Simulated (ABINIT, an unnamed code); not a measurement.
# GdAl: vibrational entropy S against temperature, fitted and tested on a withheld row

System: GdAl, 1 Gd and 1 Al in the cell, space group Pm-3m. Cell as run: a = 3.588, b = 3.588, c = 3.588 Å, angles 90.0, 90.0, 90.0°, 2 atoms.

Method: DFT PBEsol, scalar-relativistic, plane waves, PseudoDojo norm-conserving, 4f in core pseudopotentials (the lanthanide files made for PBE) (ABINIT 10.8.3). Settings shared by all rows: cutoff 22 Ha, 8×8×8 k-mesh, nonlocal form spherical harmonics, Gaussian occupations, smearing width 0.01 Ha, 4×4×4 q-mesh, DOS mesh 13×13×13. The files freeze the 4f shell of Gd into the core, so its moment is left out. These are harmonic frequencies at zero temperature: anharmonic shifts and linewidths and thermal expansion are left out. Spin-orbit coupling is left out, which can matter for the heavy elements here. The 4f electrons are frozen in the core as for a trivalent ion, in files made for PBE, so their moments and any magnetic order are left out. Electron-phonon sums were run after this but are left out, since no second program bore their λ out within 30 %; a λ that a log prints is not taken as a result. The cutoff lies under the value recommended for these files.

Harmonic thermodynamic functions per atom, summed over the density of states scaled to three modes an atom; melting is ignored.

Computed values, one withheld:

| temperature (K) | vibrational entropy S (J/mol-atom/K) |
| --- | --- |
| 0 | 0.00 |
| 50 | 5.46 |
| 100 | 14.13 |
| 200 | 27.65 |
| 300 | 36.91 |
| 400 | 43.78 |
| 500 | 49.20 |
| 600 | ? |
| 700 | 57.46 |
| 800 | 60.76 |
| 900 | 63.68 |
| 1000 | 66.29 |

Choose a law, fit it, and give the withheld vibrational entropy S (temperature = 600 K).

**Law.** At high temperature the harmonic entropy is S = 3R [ln(T/θ₀) + 1] + b/T², with kθ₀ the geometric mean of ħω, so S − 3R ln T is a straight line in 1/T² (3R = 24.943 J/(mol K), T in K). Only rows from 300 K up are used. In symbols, S − 3R ln T = c0 + c1 (10⁴/T²), with vibrational entropy S in J/mol-atom/K.

**Fit.** Least squares on 7 rows: the means are 0.0388556 for 10⁴/T² and -105.825 for S − 3R ln T; the sums about the means are Sxx = 0.00819644 and Sxy = 0.0529031. So c1 = Sxy/Sxx = 6.4544 and c0 = -105.825 − c1 × 0.0388556 = -106.076.

| temperature (K) | 10⁴/T² | S − 3R ln T | computed | fit | computed − fit |
| --- | --- | --- | --- | --- | --- |
| 300 | 0.11111 | -105.3617 | 36.91 | 36.913 | -0.003 |
| 400 | 0.0625 | -105.6675 | 43.78 | 43.775 | 0.005 |
| 500 | 0.04 | -105.8135 | 49.20 | 49.196 | 0.004 |
| 700 | 0.020408 | -105.9462 | 57.46 | 57.462 | -0.002 |
| 800 | 0.015625 | -105.9769 | 60.76 | 60.762 | -0.002 |
| 900 | 0.012346 | -105.9949 | 63.68 | 63.679 | 0.001 |
| 1000 | 0.01 | -106.0129 | 66.29 | 66.291 | -0.001 |

The intercept is 3R (1 − ln θ₀), so θ₀ = exp(1 − c0/3R) = 191 K, or 133 cm⁻¹.

**Prediction.** At temperature = 600 K, 10⁴/T² = 0.027778, the fit gives S − 3R ln T = -105.8967, so the law predicts 53.664 J/mol-atom/K. The computed value is 53.66 J/mol-atom/K, within one unit of its last digit of the prediction. The row lies between fitted rows, so this is an interpolation.

Wall times in the study that this comes from, which may hold more runs than are used here (ABINIT, PBEsol, GdAl, 2 atoms, k-mesh 8×8×8, cutoff 22 Ha), on shared hosts:

| run | q-mesh | hardware | wall time |
| --- | --- | --- | --- |
| single point | – | 4 MPI ranks of Arm Neoverse V1 | 12 s |
| phonons by linear response | 4×4×4 | 4 MPI ranks of Arm Neoverse V1 | 34 min |
| phonon density of states | 4×4×4 | 1 thread of Arm Neoverse V1 | 0.58 s |

Each time is that of one step. Some steps read the files of earlier runs, which need not all be listed here.

[Hosts, paths, dates, database ids (printed as entryN), source tags and the programs' standing remarks are cut or masked in the printed files.]
